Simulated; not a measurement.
# The hydrogen on a lattice site H_F in NaF (Fm-3m) at charge +1, part 2 of 3

Aim: the structure, spin and electronic states of H_F in NaF (Fm-3m) with charge +1. The model is a cell of 54 host atoms with 1 F taken out and 1 H put in.

Plane-wave PAW DFT, PBEsol; relaxation and single points of a defect supercell at fixed charge in a uniform background.

So far: The structure; Relaxation, PBEsol.

**3. Single point**

Level of this step: plane-wave PAW DFT, PBEsol; single point of a charged defect supercell on the structure relaxed with PBEsol; PAW set soft_1.

This run also reports how far each state near the gap is spread, and the spin density at the nuclei.

qp1_M1.point/input.yaml

```yaml
crystal:
  checkpoint: "../qp1_M1.relax_smeared.run"
  host: checkpoint
total_charge: 1
basis:
  ecutwfc: 420
  xc_grid: 2
hamiltonian:
  xc: pbesol
  pseudopotentials: { kind: paw, paw: { folder: soft_1 }, xc_functional: pbe }
kpoints:
  mp_grid: { grid: [1, 1, 1] }
magnetization:
  spin_polarized: true
  initial_magnetization: 1
  spin_locking: { lock_magnetization: hard }
scf:
  occupations: { method: fermi_dirac, width: 0.01 }
  max_iter: 80
output:
  forces: true
  eigenvalues: true
  charged_corrections:
    epsilon: 1.89
    static_epsilon: 5.29
    defect_position: [0.5, 0.5, 0.5]
  eigenstates: { localisation: true }
  populations: true
  efg: {}
  band_densities: [{ bands: [v1, v1] }, { bands: [c1, c1] }]
  write_density: true
  write_potential: true
  volumetric_format: npy
checkpoint:
  read: "../qp1_M1.relax_smeared.run"
  write: "../qp1_M1.point.run"
  compress: false
  write_wavefunctions: false
  write_every: 100000
```

The run is started by

```
$ dft run input.yaml --threads 4 --pin off --max-ram 7536MiB --backend cpu --events-out ev --progress --plain --runs-dir out
```

Numbers of over 12 decimals in the logs are rounded to 6 here.

Log:

```text
[...]
crystal.checkpoint: the structure is that of <dir>, a `relax` run, at its step 6: its result, under pbesol at a charge of 1 e; 54 atoms read, 0 with a starting moment; crystal.structure_sha256 for this input is
[...]
Crystal: 54 atoms, lattice volume = 669.009 Å³
Basis set: ecut = 420 eV, 13107 PW (Γ), exchange–correlation on 144×144×144 points (8 copies of the dense FFT grid, shifted against one another)
Bands: 267, of which v1, the nominal top of the filled ones, is band 213 counted from 1 (212 counted from 0)
Symmetry: 1 space group operations
[...]
k-points: 1
[...]
Stability of the state it starts from, as read at its close in the collinear treatment: not read negative (Ritz values of 1 − χ₀K, real part plus size of imaginary part, from 0.92 to 1.2, by its mixing steps under no symmetry); [...]
Starting moments: Σ|m| = 1 μB on 54 of 54 sites; this step starts from the density that it was given
[...]
SCF iter   1: F=—  HF=-60746.244291 eV  |F-HF|=—  |Δ(HF+E_count)|=         —  Δρ=6.46e-7 (↑5.04e-7 ↓6.46e-7)  dr2=9.77e-9  dr2_m=1.12e-9  M=1.000 μB ∫|m|=1.030 μB  β_m=0.30  ethr=7.28e-12  ⟨swp⟩=4.0  Hψ=1285  notcnv=0
[...]
SCF iter   2: F=-60746.244291 eV  HF=-60746.244291 eV  |F-HF|=5.14e-9  |Δ(HF+E_count)|=   4.05e-9  Δρ=5.07e-7 (↑4.14e-7 ↓5.07e-7)  dr2=6.70e-9  dr2_m=7.95e-10  M=1.000 μB ∫|m|=1.030 μB  ethr=2.30e-12  ⟨swp⟩=6.0  Hψ=2276  notcnv=0
SCF 1 converged in 2 iterations: F = -60746.244291 eV  dr2 = 6.70e-9
[...]
SCF converged after 2 iterations
[...]
Magnetization: 1.0000 μB (213.0000 up, 212.0000 down)
Absolute magnetization: 1.0306 μB (∫|ρ↑−ρ↓|, with the PAW one-centre terms)
[...]
Per-site moments (μB) at R_I (Å): [(2.95361006545555e-5, 0.936437), (-1.5350408526457604e-5, 0.952871), (0.00011414, 0.952919), [... 51 left out ...]
Free energy (F): -60746.244291 eV
[...]
Internal energy: -60746.244291 eV  (E = F + TS)
E sigma→0 (E₀):  -60746.244291 eV
Fermi energy:    1.875399 (↑ 4.026827, ↓ 1.872523) eV
[...]
--- Forces (eV/Å), atoms counted from 1 ---
  atom   1  Na    -0.00071205     0.00111755     0.00124912
  atom   2  F     -0.00011977     0.00175230    -0.00020466
  [... 25 atoms left out ...]
  atom  28  H      0.00006906    -0.00185473     0.00028201
  atom  29  Na    -0.00018400     0.00005738     0.00249296
  [... 3 atoms left out ...]
  atom  33  Na    -0.00108976     0.00177905     0.00061542
  [... 1 atom left out ...]
  atom  35  Na    -0.00092087     0.00066784    -0.00064553
  [... 4 atoms left out ...]
  atom  40  F      0.00063480    -0.00032434    -0.00136858
  [... 3 atoms left out ...]
  atom  44  F      0.00020910    -0.00062259     0.00000903
  atom  45  Na     0.00453658     0.00086412     0.00088653
  atom  46  F      0.00073628     0.00032441     0.00034382
  atom  47  Na    -0.00050389    -0.00307162     0.00004146
  [... 3 atoms left out ...]
  atom  51  Na    -0.00104260     0.00107972    -0.00155010
  [... 3 atoms left out ...]
  max |Σ_I F_I| component: 4.66e-6 eV/Å
--- PAW observables at the nuclei: V_zz in 10²¹ V/m², potentials from the cell's mean, atoms counted from 1 ---
  [... 54 lines on atoms farther from the defect left out ...]
  atom  28  H  V_zz =    -0.000124   η = 0.3906   by run symmetry: allowed
            electrostatic potential = -32.833647 V   contact ρ = 2.159837 e/Å³   contact ρ_s (e/Å³): all electrons +2.044163, valence +2.050858
  atom  29  Na V_zz =    +0.876182   η = 0.0009   by run symmetry: allowed
[...]
atom  33  Na V_zz =    +0.879704   η = 0.0004   by run symmetry: allowed
[...]
atom  35  Na V_zz =    +0.879389   η = 0.0016   by run symmetry: allowed
[...]
atom  40  F  V_zz =    +0.916830   η = 0.5988   by run symmetry: allowed
[...]
atom  44  F  V_zz =    +0.915104   η = 0.5957   by run symmetry: allowed
[...]
atom  45  Na V_zz =    +0.874437   η = 0.0068   by run symmetry: allowed
[...]
atom  46  F  V_zz =    +0.918536   η = 0.5947   by run symmetry: allowed
[...]
atom  47  Na V_zz =    +0.874051   η = 0.0048   by run symmetry: allowed
[...]
atom  51  Na V_zz =    +0.878995   η = 0.0015   by run symmetry: allowed
[...]
--- Charged-cell corrections in eV (Makov–Payne, q = +1.000 e, ε = 1.890 of the electrons, 5.290 with the ions) ---
[...]
E_corr1          = +1.258024  (monopole, q²α_M/2εL)
  F Makov-Payne    = n/a  (the rows are of the electrons' constant alone; dft place-levels tells what screens the charge)
[...]
--- Band table (eV) ---
[...]
--- Löwdin populations: 54 sites ---
  site symbol       q [e]    m [muB]
     0     Na      8.2094     0.0001
     1      F      7.7383     0.0000
  [... 25 atoms left out ...]
    27      H      0.9578     0.8616
    28     Na      8.2152     0.0069
  [... 3 atoms left out ...]
    32     Na      8.2151     0.0069
  [... 1 atom left out ...]
    34     Na      8.2152     0.0069
  [... 4 atoms left out ...]
    39      F      7.7338     0.0077
  [... 3 atoms left out ...]
    43      F      7.7339     0.0076
    44     Na      8.2152     0.0069
    45      F      7.7338     0.0077
    46     Na      8.2153     0.0069
  [... 3 atoms left out ...]
    50     Na      8.2152     0.0069
  [... 3 atoms left out ...]
  spilling = 0.002827 (of n_electrons = 425.000000)
--- Band densities, each state counted as filled ---
  window                                       electrons  max residual (eV)  cut levels
  bands: [v1, v1]                    1.000000 + 1.000000             1.6e-4           1
  bands: [c1, c1]                    1.000000 + 1.000000             2.9e-5           0
```

Elapsed: 11 s, on 4 threads of Arm Neoverse V2, shared host; peak memory 1.2 GiB; 41 s of CPU time.

From eigenstates.tsv, first k-point; energies on the run's zero. The participation number counts the atoms that a state is spread over, of 54; bands count from 0.

```
spin  band  energy (eV)  occupation  participation  largest share on  share
down   206        0.714        1.00           10.2               F36   0.18
down   207        0.714        1.00           11.0                F2   0.14
down   208        0.714        1.00           10.0                F8   0.19
down   209        0.847        1.00           22.3               F36   0.08
down   210        0.847        1.00           22.5                F2   0.08
down   211        0.847        1.00           22.1                F8   0.09
down   212        2.887        0.00            1.8               H28   0.74
down   213        7.309        0.00           52.1               H28   0.03
down   214        9.508        0.00           19.7               H28   0.13
down   215        9.508        0.00           19.4               H28   0.13
down   216        9.509        0.00           18.7               H28   0.13
  up   207        0.713        1.00           10.0               F36   0.19
  up   208        0.713        1.00           10.8                F2   0.15
  up   209        0.714        1.00            9.8                F8   0.19
  up   210        0.844        1.00           21.9               F36   0.08
  up   211        0.844        1.00           22.1                F2   0.08
  up   212        0.844        1.00           21.6                F8   0.09
  up   213        7.198        0.00           53.0               Na5   0.02
  up   214        9.153        0.00           11.5               H28   0.23
  up   215        9.154        0.00           11.5               H28   0.23
  up   216        9.154        0.00           11.1               H28   0.23
  up   217        9.863        0.00           27.7              Na43   0.06
```

Under PBEsol at the zone centre alone, the highest filled state is spin down, spread over 22 of 54 atoms, and the lowest empty one, 2.04 eV above it, is spin down, spread over 2 of 54 atoms.

Valence electrons by atom (Löwdin), nearest atoms first, with the excess over far atoms of the same element, which can also hold differences between inequivalent host sites (the log counts sites from 0):

```
atom  distance from the centre (Å)  electrons  excess
 H28                          0.00      0.958       -
Na47                          2.51      8.215   0.007
Na51                          2.51      8.215   0.007
Na45                          2.51      8.215   0.007
Na35                          2.51      8.215   0.007
Na29                          2.51      8.215   0.007
Na33                          2.52      8.215   0.007
 F46                          3.20      7.734  -0.005
```

The largest moments in the atoms' spheres: H28 0.75, F24 0.01, F40 0.01, F46 0.01, F30 0.01, F22 0.01 μB.

Contact couplings A = (2/3) μ0 ge μB gN μN ρs / (2S h), for each element's most abundant magnetic isotope:

```
atom  isotope  distance from the centre (Å)  contact spin density (e/Å³)  A (MHz)
 H28       1H                          0.00                         2.04   1354.0
 F24      19F                          3.20                       0.0148      9.2
 F40      19F                          3.20                       0.0147      9.2
 F30      19F                          3.20                       0.0147      9.2
 F46      19F                          3.20                       0.0147      9.2
 F22      19F                          3.21                       0.0147      9.1
 F44      19F                          3.20                       0.0146      9.1
 F12      19F                          3.21                       0.0146      9.1
 F34      19F                          3.21                       0.0145      9.0
 F10      19F                          3.21                       0.0144      9.0
```

Spin density in the ac plane at fractional y = 0.500, through the centre, with atoms of F and H within 0.45 Å of it.

Ten even steps from '_' (0.00 × 1e-1 e/Å³) to '@' (9.98 × 1e-1 e/Å³), each cell a mean:
```
________________________________________________________
________________________________________________________
________________________________________________________
________________________________________________________
________________________________________________________
________________________________________________________
________________________________________________________
________________________________________________________
________________________________________________________
________________________________________________________
________________________::--::..________________________
________________________::##@@--________________________
________________________..--##==..______________________
____________________________......______________________
________________________________________________________
________________________________________________________
________________________________________________________
________________________________________________________
________________________________________________________
________________________________________________________
________________________________________________________
________________________________________________________
________________________________________________________
________________________________________________________
```
Columns run along a (9.8 Å), rows up along c (9.8 Å). Atoms in or near the plane, at fractional coordinates: F at (0.17, 0.17), F at (0.17, 0.50), F at (0.17, 0.83), F at (0.50, 0.17), H at (0.50, 0.50), F at (0.50, 0.83), F at (0.83, 0.17), F at (0.83, 0.50), F at (0.83, 0.83).

Valence density in the ac plane at fractional y = 0.500, through the centre, with atoms of F and H within 0.45 Å of it. It is the smooth field of the valence electrons, not physical close to the nuclei.

Ten steps, logarithmic in the rise over the least value, from '_' (0 e/Å³) to '@' (12 e/Å³), each cell a mean:
```
____....________________..______________......__________
__..::----::________..::----::..________::--==--..______
__..==**##**--..____..--**##**--..______::++####++::____
__..--##@@@@**--____..--**@@@@##--..____::++%%@@%%++::__
____::++%%@@%%==..____..==%%@@%%++::____..--**@@%%**--..
______::==****==::______::==****==::______..--++**++--..
________..::--::..________..::--::..__________..::::..__
________________________________________________________
____......______________________________......__________
__..::==--::..__________....__________..::--==--..______
__..==**##**--..______..::--::..______..--**####==::____
__..--##@@@@##--..______::====::..______::**@@@@%%==..__
____..==%%@@%%++::______..::==--..______..--##@@%%**::__
______..--++++==::__________......________..--++**==::..
________..::::::..____________________________..::::..__
________________________________________________________
____......____________......____________......__________
__..--==--::..______..--====--..______..::====--..______
__::==####**--..____..--**%%##++::____..--**%%##++::____
__..==##@@@@**--______--**@@@@##==..____::**@@@@%%++..__
____::++%%@@##==..____..--##%%%%++::____..--**%%%%++::__
______::==**++--..______..--++++==::______..::==++==::__
________..::::::..__________..::::..__________..::::..__
________________________________________________________
```
Columns run along a (9.8 Å), rows up along c (9.8 Å). Atoms in or near the plane, at fractional coordinates: F at (0.17, 0.17), F at (0.17, 0.50), F at (0.17, 0.83), F at (0.50, 0.17), H at (0.50, 0.50), F at (0.50, 0.83), F at (0.83, 0.17), F at (0.83, 0.50), F at (0.83, 0.83).

Electrostatic potential energy in the ac plane at fractional y = 0.500, through the centre, with atoms of F and H within 0.45 Å of it. With pseudopotentials it is smooth inside the atoms' cores, unlike the true potential.

Ten even steps from '0' (-38 eV) to '9' (8 eV), each cell a mean:
```
9999999999999999999999999999
9999999999999999999999899999
9994369999995359999996237999
9993004999994004999996101799
9997101799997201799999500499
9999844899999854899999975799
9999999999999999999999999999
9999999999999999999999999999
9999999999999999999999999999
9999999999999999999999899999
9983249999998679999995238999
9993004999997216999995002899
9998201799999735899999300599
9999965899999988899999965899
9999999999999999999999999999
9999999999999999999999999999
9999999999999999999999999999
9998999999998799999998799999
9983259999994137999995127999
9982005999995002899996001799
9997102899999401699999511599
9999856999999976899999976899
9999999999999999999999999999
9999999999999999999999999999
```
Columns run along a (9.8 Å; values clipped at the 3rd and 97th percentile), rows up along c (9.8 Å). Atoms in or near the plane, at fractional coordinates: F at (0.17, 0.17), F at (0.17, 0.50), F at (0.17, 0.83), F at (0.50, 0.17), H at (0.50, 0.50), F at (0.50, 0.83), F at (0.83, 0.17), F at (0.83, 0.50), F at (0.83, 0.83).

(Part 2 of 3 ends here.)

[Logs are printed without paths, hosts, clocks, repeated set-up lines and the standing remarks that a program may print on its own settings, such as how far it seeks lower states.]

[Hosts, paths, dates, database ids (printed as entryN), source tags and the programs' standing remarks are cut or masked in the printed files.]

[A defect's name tells the site on which it was built; relaxed atoms can leave that site.]

[For some hosts the program warned that the k-mesh of the response run may be too coarse for force constants and the static dielectric constant; such warnings are not shown here.]
